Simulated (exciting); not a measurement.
Two BSE runs for the O K edge of Nb2O5, space group C2/m. Run A: exciting, all-electron LAPW+lo, LDA, exchange and screened direct term (singlet BSE), 3×3×3 shifted k points, 45 conduction bands, |G+q| up to 3 bohr⁻¹, full RPA screening with nempty = 75, Lorentzian half width 0.45 eV. Run B differs in one setting: k mesh, kernel cutoff, basis, band set, screening or width.

Energy from the Kohn–Sham onset, core level to the lowest empty state found on the meshes used; one zero for both, scaled to A's maximum:

```csv
E (eV),A,B
-6.5,0.01,0.00
-6.0,0.02,0.00
-5.5,0.02,0.00
-5.0,0.02,0.01
-4.5,0.03,0.01
-4.0,0.03,0.01
-3.5,0.04,0.01
-3.0,0.05,0.01
-2.5,0.07,0.02
-2.0,0.11,0.03
-1.5,0.19,0.05
-1.0,0.42,0.22
-0.5,0.69,0.83
0.0,0.86,0.77
0.5,0.92,1.11
1.0,0.73,0.71
1.5,0.65,0.54
2.0,0.68,0.61
2.5,0.84,0.83
3.0,0.94,1.15
3.5,0.79,0.79
4.0,0.68,0.82
4.5,0.51,0.50
5.0,0.39,0.29
5.5,0.36,0.39
6.0,0.30,0.24
6.5,0.26,0.18
7.0,0.28,0.20
7.5,0.33,0.40
8.0,0.34,0.35
8.5,0.32,0.21
9.0,0.36,0.40
9.5,0.36,0.35
10.0,0.39,0.37
10.5,0.47,0.52
11.0,0.52,0.58
11.5,0.57,0.57
12.0,0.60,0.71
12.5,0.48,0.50
13.0,0.41,0.42
13.5,0.36,0.40
14.0,0.30,0.25
14.5,0.27,0.27
15.0,0.22,0.18
15.5,0.21,0.16
16.0,0.21,0.21
16.5,0.19,0.13
17.0,0.19,0.16
17.5,0.22,0.26
18.0,0.26,0.25
18.5,0.29,0.33
19.0,0.29,0.31
19.5,0.29,0.42
20.0,0.24,0.21
20.5,0.22,0.24
21.0,0.20,0.18
21.5,0.18,0.17
22.0,0.17,0.17
22.5,0.17,0.18
23.0,0.16,0.18
23.5,0.15,0.13
24.0,0.14,0.14
```

Question: Which is the likeliest?

The half width (eV) from 0.45 to 0.11. The spectrum differs from run A by 32 % r.m.s. The highest maximum lies at 0.3 eV (2.09), against 0.3 eV (1.00). Only the width of each line changes; the area stays. A table step wider than the lines misses their tops. Other settings could leave a like mark; this is the change that was made.

Run times and hardware (exciting, LDA, LAPW, Nb2O5, 7 atoms), on shared hosts:

| run | k-mesh | empty bands | hardware | wall time |
| --- | --- | --- | --- | --- |
| SCF | 4×4×3 | – | 4 MPI ranks of Arm Neoverse V1 | 5.2 min |
| core-level BSE, from stored matrix elements | 3×3×3 | 45 | 4 MPI ranks of Arm Neoverse V1 | 16 min |
| core-level BSE, from stored matrix elements | 3×3×3 | 45 | 4 threads of Arm Neoverse V1 | 20 s |

Each time is that of one step. Some steps read the files of earlier runs, which need not all be listed here.

[Banner, clock and machine lines of the logs are left out without a mark of their own.]

[Logs are printed without paths, hosts, clocks, repeated set-up lines and the standing remarks that a program may print on its own settings, such as how far it seeks lower states.]

[Hosts, paths, dates, database ids (printed as entryN), source tags and the programs' standing remarks are cut or masked in the printed files.]
